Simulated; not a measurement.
## Preparing MgF2 (P4_2/mnm) as a host crystal

Aim: the runs on the perfect crystal MgF2 (P4_2/mnm) that a defect calculation needs first.

Method: plane-wave PAW DFT, PBEsol; single point of the host's primitive cell on a dense mesh; PAW set soft_1, in the first sound run; inputs show where later runs differ.

## 1. The structure

It takes space group P4_2/mnm (No. 136, tetragonal). Conventional cell: a = 4.639 Å, b = 4.639 Å, c = 3.064 Å, α = 90.00°, β = 90.00°, γ = 90.00°. Nearest to Mg lie 6 F at 1.99 to 2.00 Å. Nearest to F lie 3 Mg at 1.99 to 2.00 Å. Farther neighbours and most contacts between anions are not listed.

## 2. Primitive cell on a dense mesh

A dense mesh gives the host's converged energy, against which the supercell's sampling is tested.

The input, dense/input.yaml:

```yaml
crystal:
  lattice:
    - [4.6393686149, 0.0, 0.0]
    - [0.0, 4.6393686149, 0.0]
    - [0.0, 0.0, 3.0636411837]
  atoms:
    - { symbol: Mg, position: [0.5, 0.5, 0.5] }
    - { symbol: Mg, position: [0.0, 0.0, 0.0] }
    - { symbol: F, position: [0.6965373847, 0.6965373847, 0.0] }
    - { symbol: F, position: [0.8034626153, 0.1965373847, 0.5] }
    - { symbol: F, position: [0.3034626153, 0.3034626153, 0.0] }
    - { symbol: F, position: [0.1965373847, 0.8034626153, 0.5] }
basis:
  ecutwfc: 420
  xc_grid: 2
hamiltonian:
  xc: pbesol
  pseudopotentials: { kind: paw, paw: { folder: soft_1 }, xc_functional: pbe }
kpoints:
  mp_grid: { grid: [6, 6, 9] }
scf:
  occupations: { method: fermi_dirac, width: 0.01 }
  max_iter: 80
```

Run with:

```sh
> dft run input.yaml --threads 4 --pin off --max-ram 15073MiB --backend cpu --events-out ev --progress --plain --runs-dir out
```

Numbers of over 12 decimals in the logs are rounded to 6 here.

Log:

```text
Engine: dft, aarch64-unknown-linux-gnu
Pseudopotentials: kind: paw
Pseudopotential: Mg, paw, valence charge 10, recommended cutoff 420 eV (normal), soft_1/Mg.paw
Pseudopotential: F, paw, valence charge 7, recommended cutoff 420 eV (normal), soft_1/F.paw
Functional definition: PBEsol
  exchange = pbesol_x
  correlation = pbesol_c
Crystal: 6 atoms, lattice volume = 65.941 Å³
Basis set: ecut = 420 eV, 1259 PW (Γ), exchange–correlation on 64×64×48 points (8 copies of the dense FFT grid, shifted against one another)
Bands: 30, of which v1, the nominal top of the filled ones, is band 24 counted from 1 (23 counted from 0)
Symmetry: 16 space group operations
Space group: P42/mnm (ITA 136), of the structure as read, at distance tolerance 4.0e-5 Å
k-points: 50 of 324
Non-local potential: Mg, projectors of the file, l = 0: 3, l = 1: 2, l = 2: 1
Non-local potential: F, projectors of the file, l = 0: 2, l = 1: 2, l = 2: 1
PAW form: soft (Blöchl's): semilocal exchange-correlation on the pseudo side does not see the compensation charge
PAW frozen core: Mg, regenerated for the run's functional, and the local potential with it (the file was generated under x = pbe(κ = 0.804, μ = 0.219515), c = pbe(β = 0.066725))
PAW frozen core: F, regenerated for the run's functional, and the local potential with it (the file was generated under x = pbe(κ = 0.804, μ = 0.219515), c = pbe(β = 0.066725))
PAW one-centre angular grid: Mg, 110 points (default); XC on 64 Gauss nodes
PAW one-centre angular grid: F, 110 points (default); XC on 64 Gauss nodes
Initial density: superposition of atomic densities (chi_scale 0.1, normalization cell, long waves kept (reshape's long-wave potential 0.01 eV rms))
Initial wavefunctions: pseudopotential atomic-orbital guess
Functional: x = pbesol(κ = 0.804, μ = 0.123457), c = pbesol(β = 0.046)
SCF iter   1: F=—  HF=-7037.985457 eV  |F-HF|=—  |Δ(HF+E_count)|=         —  Δρ=1.16e-1  dr2=5.93e0  ethr=3.10e-3  ⟨swp⟩=6.1  Hψ=7229  notcnv=0
preconditioner: auto → Resta (q_TF=auto, 2.588 Å⁻¹)  ε∞=3.0  [insulator: Δε(μ)=5.394 eV  Ē_g=18.412 eV  σ=0.010 eV  W_gap=1.00  n_scr=18 (ndim 8)  ℏωp=25.9 eV  f_vac=0.002  D(μ)=0.00/eV (n_scr^D=0)  ε∞_Penn≈3.0]
SCF iter   2: F=—  HF=-7036.195560 eV  |F-HF|=—  |Δ(HF+E_count)|=    1.79e0  Δρ=4.77e-2  dr2=1.29e0  ethr=3.10e-3  ⟨swp⟩=3.0  Hψ=3377  notcnv=0  defer=98
SCF iter   3: F=—  HF=-7035.951424 eV  |F-HF|=—  |Δ(HF+E_count)|=   2.44e-1  Δρ=1.85e-2  dr2=2.40e-1  ethr=2.69e-3  ⟨swp⟩=2.7  Hψ=2659  notcnv=0  defer=98
SCF iter   4: F=—  HF=-7035.896011 eV  |F-HF|=—  |Δ(HF+E_count)|=   5.54e-2  Δρ=3.93e-3  dr2=1.25e-2  ethr=5.01e-4  ⟨swp⟩=3.1  Hψ=2373  notcnv=0  defer=98
SCF iter   5: F=—  HF=-7035.896804 eV  |F-HF|=—  |Δ(HF+E_count)|=   7.93e-4  Δρ=1.31e-3  dr2=7.91e-4  ethr=2.61e-5  ⟨swp⟩=2.5  Hψ=2615  notcnv=0  defer=48
automatic band count: iteration 5 solves 29 bands in place of 30: the levels show a gap, and the empty bands left out lie too high to hold charge; the band table lists the bands solved (type scf.n_extra_bands for more)
SCF iter   6: F=—  HF=-7035.897623 eV  |F-HF|=—  |Δ(HF+E_count)|=   8.19e-4  Δρ=1.61e-4  dr2=1.25e-5  ethr=1.65e-6  ⟨swp⟩=2.5  Hψ=2293  notcnv=0  defer=48
SCF iter   7: F=—  HF=-7035.897656 eV  |F-HF|=—  |Δ(HF+E_count)|=   3.25e-5  Δρ=2.40e-5  dr2=2.97e-7  ethr=2.61e-8  ⟨swp⟩=2.0  Hψ=2241  notcnv=0  defer=48
SCF iter   8: F=-7035.897656 eV  HF=-7035.897656 eV  |F-HF|=1.62e-8  |Δ(HF+E_count)|=   4.61e-7  Δρ=3.83e-6  dr2=9.01e-9  ethr=2.08e-10  ⟨swp⟩=3.0  Hψ=3476  notcnv=0
SCF 1 converged in 8 iterations: F = -7035.897656 eV  dr2 = 9.01e-9
  greatest PAW one-centre occupation: 1.000 electrons in one spin orbital (limit 2), on the Mg atom at site 1 (counted from 0), in its partial waves of l = 0
SCF converged after 8 iterations
Free energy (F): -7035.897656 eV
Harris-Foulkes:  -7035.897656 eV  (|F-HF|=1.62e-8)
Internal energy: -7035.897656 eV  (E = F + TS)
E sigma→0 (E₀):  -7035.897656 eV
Fermi energy:    5.648726 eV
--- Per-component energies (eV) ---
  E_band       = -824.587770
  E_kinetic    = 937.348639
  E_local      = -5526.097423  (includes V_loc(G=0)·N_el)
  E_nonlocal   = 740.658784
  E_hartree    = 1931.565851
  E_xc         = -358.985641
  E_vxc        = -463.682907  (∫ρ·V_xc dr)
  E_paw        = -1372.874217  (= ΣΔE_a)
  E_vpaw       = -375.950420  (= ΣTr[D̂ρ^β])
  E_aug_tail   = 0.002564  (compensation charges beyond the density's cutoff)
  E_ewald      = -3387.803708
  E_core_change = 0.287495  (= ΣΔE_core)
  E_smearing   = -0.000000  (= −TS)
  E_closure    = -0.000000  (closes the sum)
  Σ components = -7035.897656   (vs F -7035.897656, Δ=0.00e0)
```

Elapsed: 1.2 s, on 4 threads of Arm Neoverse V2, shared host; peak memory 0.35 GiB; 4.2 s of CPU time.

In the SCF lines HF is the Harris–Foulkes energy and dr2 the Hartree energy of the density residual, in eV; the loop may stop once dr2 is under the threshold and the program's other checks hold. Hψ counts applications of the Hamiltonian.

## 3. Self-consistent run

This step: plane-wave PAW DFT, PBEsol; single point of the defect-free supercell, a test of its k-points; PAW set soft_1.

System of this step: MgF2 (P4_2/mnm). The cell holds 96 atoms: 32 Mg and 64 F. Cell: a = 11.119 Å, b = 11.119 Å, c = 13.122 Å, α = 53.8°, β = 53.8°, γ = 72.3°.

The input, pristine.sampling/input.yaml:

```yaml
crystal:
  lattice:
    - [0.0, 9.2787372298, 6.1272823674]
    - [9.2787372298, 0.0, 6.1272823674]
    - [9.2787372298, 9.2787372298, 0.0]
  atoms:
    - { symbol: Mg, position: [0.125, 0.125, 0.125] }
    - { symbol: Mg, position: [0.375, 0.375, 0.375] }
    - { symbol: Mg, position: [0.0, 0.0, 0.0] }
    - { symbol: Mg, position: [0.25, 0.25, 0.25] }
    - { symbol: F, position: [0.0, 0.0, 0.3482686924] }
    - { symbol: F, position: [0.25, 0.25, 0.0982686924] }
    - { symbol: F, position: [0.2232686924, 0.0267313076, 0.375] }
    - { symbol: F, position: [0.4732686924, 0.2767313076, 0.125] }
    - { symbol: F, position: [0.0, 0.0, 0.1517313076] }
    - { symbol: F, position: [0.25, 0.25, 0.4017313076] }
    - { symbol: F, position: [0.0267313076, 0.2232686924, 0.375] }
    - { symbol: F, position: [0.2767313076, 0.4732686924, 0.125] }
    - { symbol: Mg, position: [0.125, 0.125, 0.625] }
    - { symbol: Mg, position: [0.375, 0.375, 0.875] }
    - { symbol: Mg, position: [0.0, 0.0, 0.5] }
    - { symbol: Mg, position: [0.25, 0.25, 0.75] }
    - { symbol: F, position: [0.0, 0.0, 0.8482686924] }
    - { symbol: F, position: [0.25, 0.25, 0.5982686924] }
    - { symbol: F, position: [0.2232686924, 0.0267313076, 0.875] }
    - { symbol: F, position: [0.4732686924, 0.2767313076, 0.625] }
    - { symbol: F, position: [0.0, 0.0, 0.6517313076] }
    - { symbol: F, position: [0.25, 0.25, 0.9017313076] }
    - { symbol: F, position: [0.0267313076, 0.2232686924, 0.875] }
    - { symbol: F, position: [0.2767313076, 0.4732686924, 0.625] }
    - { symbol: Mg, position: [0.125, 0.625, 0.125] }
    - { symbol: Mg, position: [0.375, 0.875, 0.375] }
    - { symbol: Mg, position: [0.0, 0.5, 0.0] }
    - { symbol: Mg, position: [0.25, 0.75, 0.25] }
    - { symbol: F, position: [0.0, 0.5, 0.3482686924] }
    - { symbol: F, position: [0.25, 0.75, 0.0982686924] }
[... 60 atom lines left out ...]
    - { symbol: F, position: [0.7232686924, 0.5267313076, 0.875] }
    - { symbol: F, position: [0.9732686924, 0.7767313076, 0.625] }
    - { symbol: F, position: [0.5, 0.5, 0.6517313076] }
    - { symbol: F, position: [0.75, 0.75, 0.9017313076] }
    - { symbol: F, position: [0.5267313076, 0.7232686924, 0.875] }
    - { symbol: F, position: [0.7767313076, 0.9732686924, 0.625] }
basis:
  ecutwfc: 420
  xc_grid: 2
hamiltonian:
  xc: pbesol
  pseudopotentials: { kind: paw, paw: { folder: soft_1 }, xc_functional: pbe }
kpoints:
  mp_grid: { grid: [1, 1, 1], shift: [0.25, 0.25, 0.25] }
scf:
  occupations: { method: fermi_dirac, width: 0.01 }
  max_iter: 80
```

Log:

```text
[...]
Crystal: 96 atoms, lattice volume = 1055.056 Å³
Basis set: ecut = 420 eV, 20593 PW (Γ), exchange–correlation on 150×150×180 points (8 copies of the dense FFT grid, shifted against one another)
Bands: 480, of which v1, the nominal top of the filled ones, is band 384 counted from 1 (383 counted from 0)
Symmetry: 64 space group operations
k-points: 1
[...]
SCF iter   1: F=—  HF=-112607.734026 eV  |F-HF|=—  |Δ(HF+E_count)|=         —  Δρ=1.16e-1  dr2=9.48e1  ethr=3.10e-3  ⟨swp⟩=6.0  Hψ=2040  notcnv=0  defer=11
[...]
SCF iter   9: F=-112574.331200 eV  HF=-112574.331200 eV  |F-HF|=1.61e-7  |Δ(HF+E_count)|=   2.26e-8  Δρ=7.71e-6  dr2=3.51e-7  ethr=1.30e-10  ⟨swp⟩=3.0  Hψ=907  notcnv=0
SCF 1 converged in 9 iterations: F = -112574.331200 eV  dr2 = 3.51e-7
[...]
SCF converged after 9 iterations
Free energy (F): -112574.331200 eV
[...]
Internal energy: -112574.331200 eV  (E = F + TS)
E sigma→0 (E₀):  -112574.331200 eV
Fermi energy:    5.740882 eV
[...]
```

The job ended after 12 s (4 threads; peak memory 2.3 GiB; 45 s of CPU time).

This step gave:

| Quantity | Value |
| --- | --- |
| energy over dense mesh | 3.26e-4 eV/atom |

## 4. Defect free supercell relaxed from its symmetric sites

This cell, the one that will hold the defects, is built from the relaxed host. Its coarser k-points can move the atoms a little, so it is relaxed from the symmetric sites, as the reference for the test of stability.

This step: plane-wave PAW DFT, PBEsol; relaxation of the defect-free supercell from its symmetric sites; PAW set soft_1.

pristine.symmetric/input.yaml, as its differences from pristine.sampling/input.yaml of step 3:

```diff
@@ -54 +54,12 @@
   max_iter: 80
+output:
+  forces: true
+relax:
+  f_tol: 0.01
+  max_steps: 60
+  escape_saddle: false
+checkpoint:
+  write: "../pristine.symmetric.run"
+  compress: false
+  write_wavefunctions: false
+  write_every: 100000
```

Log:

```text
[... repeated set-up lines and file paths are left out, and long positions are rounded to six places ...]
[...]
Crystal: 96 atoms, lattice volume = 1055.056 Å³
Basis set: ecut = 420 eV, 20593 PW (Γ), exchange–correlation on 150×150×180 points (8 copies of the dense FFT grid, shifted against one another)
Bands: 480, of which v1, the nominal top of the filled ones, is band 384 counted from 1 (383 counted from 0)
Symmetry: 64 space group operations
k-points: 1
[...]
SCF iter   1: F=—  HF=-112607.734027 eV  |F-HF|=—  |Δ(HF+E_count)|=         —  Δρ=1.16e-1  dr2=9.48e1  ethr=3.10e-3  ⟨swp⟩=6.0  Hψ=2040  notcnv=0  defer=11
[...]
SCF iter   8: F=-112574.331199 eV  HF=-112574.331200 eV  |F-HF|=1.08e-6  |Δ(HF+E_count)|=   7.48e-6  Δρ=1.80e-5  dr2=1.91e-6  ethr=3.26e-10  ⟨swp⟩=4.0  Hψ=1505  notcnv=0
SCF 1 converged in 8 iterations: F = -112574.331199 eV  dr2 = 1.91e-6
[...]
relax step   1: F+E_penalty+E_count = -112574.33119910 eV  Δ(F+E_penalty+E_count) = +0.000e0 eV  max|allowed force component| = 1.799e-3 eV/Å  Δτ_max = 0.0000 Å  (8 SCF iters, dr2 threshold 2.50e-6 eV, accepted)
[...]
iter 1 solved again at ethr=2.49e-10 eV; its pass at ethr=3.10e-3 eV (dr2=1.91e-6 eV) is discarded
[...]
SCF iter   3: F=-112574.331200 eV  HF=-112574.331200 eV  |F-HF|=9.47e-8  |Δ(HF+E_count)|=   9.37e-8  Δρ=2.16e-6  dr2=5.52e-8  ethr=1.30e-11  ⟨swp⟩=3.0  Hψ=1124  notcnv=0
SCF 2 converged in 3 iterations: F = -112574.331200 eV  dr2 = 5.52e-8
relax step   2: F+E_penalty+E_count = -112574.33120015 eV  Δ(F+E_penalty+E_count) = -1.047e-6 eV  max|allowed force component| = 1.815e-3 eV/Å  Δτ_max = 0.0000 Å  (3 SCF iters, accepted)
SCF converged after 3 iterations
Free energy (F): -112574.331200 eV
[...]
Internal energy: -112574.331200 eV  (E = F + TS)
E sigma→0 (E₀):  -112574.331200 eV
Fermi energy:    5.740878 eV
[...]
--- Forces (eV/Å), atoms counted from 1 ---
  atom   1  Mg    -0.00000000    -0.00000000     0.00000000
  atom   2  Mg    -0.00000000     0.00000000     0.00000000
  atom   3  Mg    -0.00000000     0.00000000    -0.00000000
  atom   4  Mg     0.00000000     0.00000000    -0.00000000
  atom   5  F      0.00176618     0.00176618     0.00014343
  atom   6  F      0.00176618     0.00176618     0.00014343
  atom   7  F     -0.00181542     0.00181542     0.00000000
  atom   8  F     -0.00181542     0.00181542    -0.00000000
  atom   9  F     -0.00176618    -0.00176618    -0.00014343
  atom  10  F     -0.00176618    -0.00176618    -0.00014343
  atom  11  F      0.00181542    -0.00181542    -0.00000000
  atom  12  F      0.00181542    -0.00181542     0.00000000
  atom  13  Mg    -0.00000000     0.00000000     0.00000000
  atom  14  Mg    -0.00000000     0.00000000     0.00000000
  atom  15  Mg     0.00000000    -0.00000000     0.00000000
  atom  16  Mg     0.00000000    -0.00000000     0.00000000
  atom  17  F      0.00176618     0.00176618     0.00014343
  atom  18  F      0.00176618     0.00176618     0.00014343
  atom  19  F     -0.00181542     0.00181542     0.00000000
  atom  20  F     -0.00181542     0.00181542    -0.00000000
  atom  21  F     -0.00176618    -0.00176618    -0.00014343
  atom  22  F     -0.00176618    -0.00176618    -0.00014343
  atom  23  F      0.00181542    -0.00181542     0.00000000
  atom  24  F      0.00181542    -0.00181542     0.00000000
  atom  25  Mg     0.00000000    -0.00000000    -0.00000000
  atom  26  Mg     0.00000000    -0.00000000    -0.00000000
  atom  27  Mg     0.00000000     0.00000000     0.00000000
  atom  28  Mg    -0.00000000     0.00000000     0.00000000
  atom  29  F      0.00176618     0.00176618     0.00014343
  atom  30  F      0.00176618     0.00176618     0.00014343
  atom  31  F     -0.00181542     0.00181542     0.00000000
  atom  32  F     -0.00181542     0.00181542    -0.00000000
  atom  33  F     -0.00176618    -0.00176618    -0.00014343
  atom  34  F     -0.00176618    -0.00176618    -0.00014343
  atom  35  F      0.00181542    -0.00181542     0.00000000
  atom  36  F      0.00181542    -0.00181542     0.00000000
  atom  37  Mg     0.00000000    -0.00000000    -0.00000000
  atom  38  Mg     0.00000000     0.00000000    -0.00000000
  atom  39  Mg    -0.00000000     0.00000000     0.00000000
  atom  40  Mg    -0.00000000     0.00000000     0.00000000
[...]
atom  85  Mg    -0.00000000     0.00000000    -0.00000000
  atom  86  Mg     0.00000000    -0.00000000    -0.00000000
  atom  87  Mg     0.00000000     0.00000000     0.00000000
  atom  88  Mg    -0.00000000     0.00000000     0.00000000
  atom  89  F      0.00176618     0.00176618     0.00014343
  atom  90  F      0.00176618     0.00176618     0.00014343
  atom  91  F     -0.00181542     0.00181542    -0.00000000
  atom  92  F     -0.00181542     0.00181542     0.00000000
  atom  93  F     -0.00176618    -0.00176618    -0.00014343
  atom  94  F     -0.00176618    -0.00176618    -0.00014343
  atom  95  F      0.00181542    -0.00181542    -0.00000000
  atom  96  F      0.00181542    -0.00181542    -0.00000000
  max |Σ_I F_I| component: 3.69e-18 eV/Å
--- Relaxed structure (2 steps of the walk, 2 accepted, 0 SCFs on fresh bases) ---
  F+E_penalty+E_count = -112574.33120015 eV   max|allowed force component| = 1.815e-3 eV/Å
  atoms:
    - { symbol: Mg, position: [0.125000, 0.125000, 0.125] }
    - { symbol: Mg, position: [0.375, 0.375, 0.375] }
    - { symbol: Mg, position: [0.0, 0.0, 0.0] }
    - { symbol: Mg, position: [0.250000, 0.250000, 0.25] }
    - { symbol: F, position: [0.0, 0.0, 0.3482686924] }
    - { symbol: F, position: [0.250000, 0.250000, 0.0982686924] }
    - { symbol: F, position: [0.223269, 0.026731, 0.375] }
    - { symbol: F, position: [0.4732686924, 0.2767313076, 0.125] }
    - { symbol: F, position: [0.0, 0.0, 0.1517313076] }
    - { symbol: F, position: [0.250000, 0.250000, 0.4017313076] }
    - { symbol: F, position: [0.026731, 0.223269, 0.375] }
    - { symbol: F, position: [0.2767313076, 0.4732686924, 0.125] }
    - { symbol: Mg, position: [0.125000, 0.125000, 0.625] }
    - { symbol: Mg, position: [0.375, 0.375, 0.875] }
    - { symbol: Mg, position: [0.0, 0.0, 0.5] }
    - { symbol: Mg, position: [0.250000, 0.250000, 0.75] }
    - { symbol: F, position: [0.0, 0.0, 0.8482686924] }
    - { symbol: F, position: [0.250000, 0.250000, 0.5982686924] }
    - { symbol: F, position: [0.223269, 0.026731, 0.875000] }
    - { symbol: F, position: [0.4732686924, 0.2767313076, 0.625] }
    - { symbol: F, position: [0.0, 0.0, 0.6517313076] }
    - { symbol: F, position: [0.250000, 0.250000, 0.9017313076] }
    - { symbol: F, position: [0.026731, 0.223269, 0.875000] }
    - { symbol: F, position: [0.2767313076, 0.4732686924, 0.625] }
    - { symbol: Mg, position: [0.125, 0.625, 0.125] }
    - { symbol: Mg, position: [0.375, 0.875, 0.375] }
    - { symbol: Mg, position: [-2.7755575615628914e-17, 0.5, 2.7755575615628914e-17] }
    - { symbol: Mg, position: [0.250000, 0.75, 0.250000] }
    - { symbol: F, position: [-2.7755575615628914e-17, 0.5, 0.3482686924] }
    - { symbol: F, position: [0.250000, 0.75, 0.098269] }
    - { symbol: F, position: [0.223269, 0.526731, 0.375000] }
    - { symbol: F, position: [0.473269, 0.776731, 0.125000] }
    - { symbol: F, position: [-2.7755575615628914e-17, 0.5, 0.1517313076] }
    - { symbol: F, position: [0.250000, 0.75, 0.401731] }
    - { symbol: F, position: [0.026731, 0.7232686924, 0.375] }
    - { symbol: F, position: [0.2767313076, 0.9732686924, 0.125] }
    - { symbol: Mg, position: [0.125, 0.625, 0.625] }
    - { symbol: Mg, position: [0.375, 0.875, 0.875] }
    - { symbol: Mg, position: [-2.7755575615628914e-17, 0.5, 0.5] }
    - { symbol: Mg, position: [0.250000, 0.75, 0.75] }
    - { symbol: F, position: [-2.7755575615628914e-17, 0.5, 0.8482686924] }
    - { symbol: F, position: [0.250000, 0.75, 0.5982686924] }
    - { symbol: F, position: [0.223269, 0.5267313076, 0.875000] }
    - { symbol: F, position: [0.473269, 0.776731, 0.625000] }
    - { symbol: F, position: [-2.7755575615628914e-17, 0.5, 0.6517313076] }
    - { symbol: F, position: [0.250000, 0.75, 0.9017313076] }
    - { symbol: F, position: [0.026731, 0.7232686924, 0.875] }
    - { symbol: F, position: [0.2767313076, 0.9732686924, 0.625] }
    - { symbol: Mg, position: [0.625, 0.125, 0.125] }
    - { symbol: Mg, position: [0.875, 0.375, 0.375] }
    - { symbol: Mg, position: [0.5, -2.7755575615628914e-17, 2.7755575615628914e-17] }
    - { symbol: Mg, position: [0.75, 0.250000, 0.250000] }
    - { symbol: F, position: [0.5, -2.7755575615628914e-17, 0.3482686924] }
    - { symbol: F, position: [0.75, 0.250000, 0.098269] }
    - { symbol: F, position: [0.7232686924, 0.026731, 0.375] }
    - { symbol: F, position: [0.9732686924, 0.2767313076, 0.125] }
    - { symbol: F, position: [0.5, -2.7755575615628914e-17, 0.1517313076] }
    - { symbol: F, position: [0.75, 0.250000, 0.401731] }
    - { symbol: F, position: [0.526731, 0.223269, 0.375000] }
    - { symbol: F, position: [0.776731, 0.473269, 0.125000] }
    - { symbol: Mg, position: [0.625, 0.125, 0.625] }
    - { symbol: Mg, position: [0.875, 0.375, 0.875] }
    - { symbol: Mg, position: [0.5, -2.7755575615628914e-17, 0.5] }
    - { symbol: Mg, position: [0.75, 0.250000, 0.75] }
[...]
- { symbol: Mg, position: [0.625000, 0.625000, 0.125000] }
    - { symbol: Mg, position: [0.875, 0.875, 0.375] }
    - { symbol: Mg, position: [0.500000, 0.500000, 5.551115123125783e-17] }
    - { symbol: Mg, position: [0.75, 0.75, 0.25] }
[...]
- { symbol: F, position: [0.500000, 0.500000, 0.151731] }
    - { symbol: F, position: [0.75, 0.75, 0.4017313076] }
    - { symbol: F, position: [0.526731, 0.723269, 0.375000] }
    - { symbol: F, position: [0.7767313076, 0.9732686924, 0.125] }
    - { symbol: Mg, position: [0.625000, 0.625000, 0.625000] }
    - { symbol: Mg, position: [0.875, 0.875, 0.875] }
    - { symbol: Mg, position: [0.500000, 0.500000, 0.5] }
    - { symbol: Mg, position: [0.75, 0.75, 0.75] }
    - { symbol: F, position: [0.500000, 0.500000, 0.8482686924] }
    - { symbol: F, position: [0.75, 0.75, 0.5982686924] }
    - { symbol: F, position: [0.723269, 0.526731, 0.875000] }
    - { symbol: F, position: [0.9732686924, 0.7767313076, 0.625] }
    - { symbol: F, position: [0.500000, 0.500000, 0.6517313076] }
    - { symbol: F, position: [0.75, 0.75, 0.9017313076] }
    - { symbol: F, position: [0.526731, 0.723269, 0.875000] }
    - { symbol: F, position: [0.7767313076, 0.9732686924, 0.625] }
```

Wall time 17 s (4 threads); peak memory 2.4 GiB; 66 s of CPU time.

No atom moved by 0.005 Å in the relaxation.

(Continued in part 2 of 2.)

[Logs are printed without paths, hosts, clocks, repeated set-up lines and the standing remarks that a program may print on its own settings, such as how far it seeks lower states.]

[Hosts, paths, dates, database ids (printed as entryN), source tags and the programs' standing remarks are cut or masked in the printed files.]

[Runs of the host that timed out are not shown.]

[For some hosts the program warned that the k-mesh of the response run may be too coarse for force constants and the static dielectric constant; such warnings are not always shown.]
